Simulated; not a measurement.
# Phonon-limited resistivity of bcc molybdenum at 100 K: departure from the linear law with five Einstein modes

Well above the temperatures at which its phonons freeze out, a clean metal has a resistivity proportional to T. Anyone who sizes a molybdenum lead for a cold stage by carrying that line down to 100 K will overestimate its resistance. This note works out by how much for body-centred cubic molybdenum, with scattering by phonons alone.

## From the Boltzmann equation to a sum over modes

We start from the linearised Boltzmann equation, in which the electric field E drives the electrons and collisions with phonons restore equilibrium. The first approximation is a trial form for the solution, a rigid shift of the Fermi surface by δk:

δf = (−∂f⁰/∂ε) ħv_x δk, with δk = −eEτ/ħ

Here v_x is the velocity along the current. Summing −e v_x δf over the states gives the Drude form

σ = ε₀ω_p²τ, with ω_p² = (e²/ε₀V) Σ v_x² δ(ε − E_F)

The Fermi-surface sum takes the place of the free-electron ne²/m.

To fix τ, the Boltzmann equation is multiplied by v_x and summed over all states, so that the gain of velocity from the field balances the loss in collisions. The coupling is taken as constant over the narrow range of electron energies involved. The occupation factors can then be integrated, which leaves Ziman's lowest-order variational result:

1/τ = (4πk_BT/ħ) ∫ (dω/ω) α²F_tr(ω) [(x/2)/sinh(x/2)]², x = ħω/k_BT

The transport Eliashberg function α²F_tr weights each scattering event by the loss of velocity along the current. The square bracket, squared, is the Einstein heat-capacity function, so ρ/T follows a heat capacity weighted with the coupling.

The second approximation cuts α²F_tr into bins and replaces each by a single mode of energy ħωᵢ that carries the bin's share of the coupling, λᵢ = 2∫α²F_tr dω/ω:

ħ/τ = 2πk_BT Σ λᵢgᵢ, gᵢ = [(xᵢ/2)/sinh(xᵢ/2)]²

For small x, g ≈ 1 − x²/12. The first departure from the linear law therefore goes with ω², which makes the root-mean-square energy the natural choice for a bin. At high temperature every gᵢ tends to 1, the sum becomes λ_tr = Σλᵢ, and the linear law follows. At any temperature

ρ/ρ_lin = λ_eff/λ_tr, with λ_eff = Σ λᵢgᵢ

The plasma energy and any common factor in the λᵢ cancel from this ratio.

## The numbers for molybdenum

The starting structure was taken from the Crystallography Open Database.

| quantity | symbol | value | unit | origin |
| --- | --- | --- | --- | --- |
| Drude plasma energy | ħω_p | 8.447 | eV | computed [1] |
| temperature | T | 100 | K | chosen condition |
| share of the transport coupling from phonons between 0.0 and 6.4 meV | λ_1 | 6.53×10⁻⁴ | – | computed [1] |
| their root-mean-square energy | ħω_1 | 5.14 | meV | computed [1] |
| share of the transport coupling from phonons between 6.4 and 12.7 meV | λ_2 | 0.00955 | – | computed [1] |
| their root-mean-square energy | ħω_2 | 10.5 | meV | computed [1] |
| share of the transport coupling from phonons between 12.7 and 19.1 meV | λ_3 | 0.0473 | – | computed [1] |
| their root-mean-square energy | ħω_3 | 17.2 | meV | computed [1] |
| share of the transport coupling from phonons between 19.1 and 25.4 meV | λ_4 | 0.239 | – | computed [1] |
| their root-mean-square energy | ħω_4 | 22.0 | meV | computed [1] |
| share of the transport coupling from phonons between 25.4 and 31.8 meV | λ_5 | 0.112 | – | computed [1] |
| their root-mean-square energy | ħω_5 | 28.4 | meV | computed [1] |
| meshes of the full calculation: k mesh of the density; phonon wavevectors solved; fine mesh of the Fermi-surface sums (the scattering mesh) | meshes | 18×18×18; 6×6×6; 24×24×24 | – | computed [1] |
| mean resistivity at 300 K on a scattering mesh of half the divisions, relative to the full mesh (a gauge of the mesh error) | δ_mesh | 3.3 | % | computed [1] |
| volume per atom of the cell used | V_calc | 15.83 | Å³ | computed [1] |
| volume per atom of the measured cell | V_exp | 15.58 | Å³ | cell of a diffraction study, from a crystallographic database (temperature not stated) |

[1] Computed: unnamed code, DFT PBE, scalar-relativistic, plane waves, PAW.

Constants: k_B = 8.6173×10⁻⁵ eV/K; ε_0 = 8.8542×10⁻¹² F/m; ħ = 6.5821×10⁻¹⁶ eV s.

The thermal energy is

k_BT = 8.6173×10⁻⁵ eV/K × 100 K × 10³ meV/eV = 8.617 meV

The fourth bin holds the largest share of the coupling. Its weight needs

x₄/2 = 22.0/(2 × 8.617) = 1.277, sinh(1.277) = 1.653

g₄ = (1.277/1.653)² = 0.597

The other weights follow in the same way, with xᵢ/2 kept unrounded in the calculator:

g₁ = 0.971 (from 5.14 meV)

g₂ = 0.885 (from 10.5 meV)

g₃ = 0.725 (from 17.2 meV)

g₅ = 0.434 (from 28.4 meV)

The effective coupling at 100 K is

λ_eff = 6.53×10⁻⁴ × 0.971 + 0.00955 × 0.885 + 0.0473 × 0.725 + 0.239 × 0.597 + 0.112 × 0.434 = 0.235

and the full coupling is

λ_tr = 6.53×10⁻⁴ + 0.00955 + 0.0473 + 0.239 + 0.112 = 0.409

The scattering rate, as an energy, is

ħ/τ = 2π × 8.617 meV × 0.235 = 12.72 meV

For the resistivity, ħ is in eV s and both energies are in eV. The electronvolts cancel and s·m/F = Ω m remains; the factor 10⁸ converts Ω m to µΩ cm:

ρ = ħ(ħ/τ)/[ε₀(ħω_p)²]

ρ = 6.5821×10⁻¹⁶ × 12.72×10⁻³ / (8.8542×10⁻¹² × 8.447²) × 10⁸ = 1.33 µΩ cm

The share of the linear law that is left is

ρ/ρ_lin = 0.235/0.409 = 0.575

The line itself therefore stands at 1.33/0.575 = 2.31 µΩ cm at 100 K.

| step | symbol | value | unit |
| --- | --- | --- | --- |
| thermal energy | k_BT | 8.617 | meV |
| thermal weight of bin 1 | g_1 | 0.971 | – |
| thermal weight of bin 2 | g_2 | 0.885 | – |
| thermal weight of bin 3 | g_3 | 0.725 | – |
| thermal weight of bin 4 | g_4 | 0.597 | – |
| thermal weight of bin 5 | g_5 | 0.434 | – |
| effective coupling at this temperature | λ_eff | 0.235 | – |
| full transport coupling | λ_tr | 0.409 | – |
| scattering rate | ħ/τ | 12.72 | meV |
| resistivity | ρ | 1.33 | µΩ cm |
| share of the linear law that is left | ρ/ρ_lin | 0.575 | – |

| quantity | estimate | reference | unit | estimate less reference |
| --- | --- | --- | --- | --- |
| resistivity at 100 K | 1.33 | 1.11 (a) | µΩ cm | +0.220 (+19.8 %) |
| resistivity at 100 K, against the run's own lowest-order value | 1.33 | 1.33 (a) | µΩ cm | 0 (+0.0 %) |

(a) Full calculation, as in [1].

## Where the miss comes from

Both references come from the calculation that also supplied the plasma energy, phonons and coupling of the estimate. The second is its own lowest-order value. That value rests on the same rigid shift, but it is not the formula above applied to the whole α²F_tr: at high temperature it rises above the linear line, which no sum with every gᵢ below 1 can do. A likely reason is that the formula takes the coupling as constant over the electron energies involved. The exact zero in the table is partly an accident of rounding, since an unrounded λ_eff gives a slightly lower resistivity. The close agreement supports the hand evaluation, but it neither isolates the cost of the binning nor tests the result against real molybdenum.

The calculation's own lowest-order value lies above the full solution by nearly the same amount, so the excess of 0.220 µΩ cm belongs essentially to the rigid shift. Its sign is required by the variational principle: the lowest-order solution bounds the resistivity from above. Errors of the functional, the cell volume or the phonon energies enter both values. They may alter the size of the gap but are not its cause.

The scattering mesh limits how exactly the gap is known. Halving its divisions changes the resistivity at 300 K by 3.3 %, and by the calculation's own strict test λ_tr and the resistivity are not yet converged. Low-temperature values usually converge more slowly because they rest on soft phonons. Here, however, the two softest bins supply only about 0.009 of the 0.235 in λ_eff, so that particular weakness matters little at 100 K. A gap of 19.8 % is well above the mesh gauge, though its last digits should not be trusted.

For the real metal, the phonon energies matter as well. Differentiating g gives

d ln g/d ln ω = 2[1 − (x/2) coth(x/2)]

which, averaged over the contributions to λ_eff, is about −1. If all phonons were too soft by the same small fraction, ρ/ρ_lin would be too high by about that fraction. The computed cell is larger than the measured one by 0.25 Å³ per atom, which tends to act in this direction. A larger doubt lies in the phonons themselves. At the zone-boundary point H, the phonon energies obtained directly are softer than the refined ones used for the coupling by far more than a few percent, and several of the most strongly coupled modes lie close to H. The calculation also carries a warning that its eigensolver did not converge, and the effect of this on the resistivity is not known. The data here therefore set no error bar on ρ/ρ_lin for the real metal. A measured resistivity would also contain impurity and electron–electron scattering and any effect of phonon drag, all absent here.

## What this says about molybdenum

In the five-mode model the resistivity at 100 K has fallen about 43 % below the linear law. The full solution lies lower still, at slightly less than half of the same line. Both figures belong to the computed phonons. Because the energies near H are so uncertain, neither should be used for a real lead as if it were good to a few percent.

Most of the fall comes from the stiff phonons above 19 meV, which carry most of the transport coupling and are partly frozen out at 100 K. The remaining miss shows that the current-carrying distribution is not a rigidly shifted Fermi surface. Scattering has become inelastic, and it is uneven over the surface, so electrons that scatter less can carry more of the current. Molybdenum's Fermi surface has several electron and hole sheets, which gives room for such unevenness. In the full calculation the lowest-order value lies only about 8 % above the full solution at 300 K, so the gap widens on cooling. The resistivities compared here do not separate the unevenness from the inelasticity.

Measured cost of this study's runs, whether or not they are used above (PBE, Mo, 1 atom, cutoff 420 eV), all on 4 threads of Arm Neoverse V1, shared host:

| run | k-mesh | q-mesh | dense mesh | wall time |
| --- | --- | --- | --- | --- |
| cell relaxation | 14×14×14 | – | – | 2.1 s |
| DFPT phonons and electron-phonon coupling | 18×18×18 | 6×6×6 | 24×24×24 | 16 min |
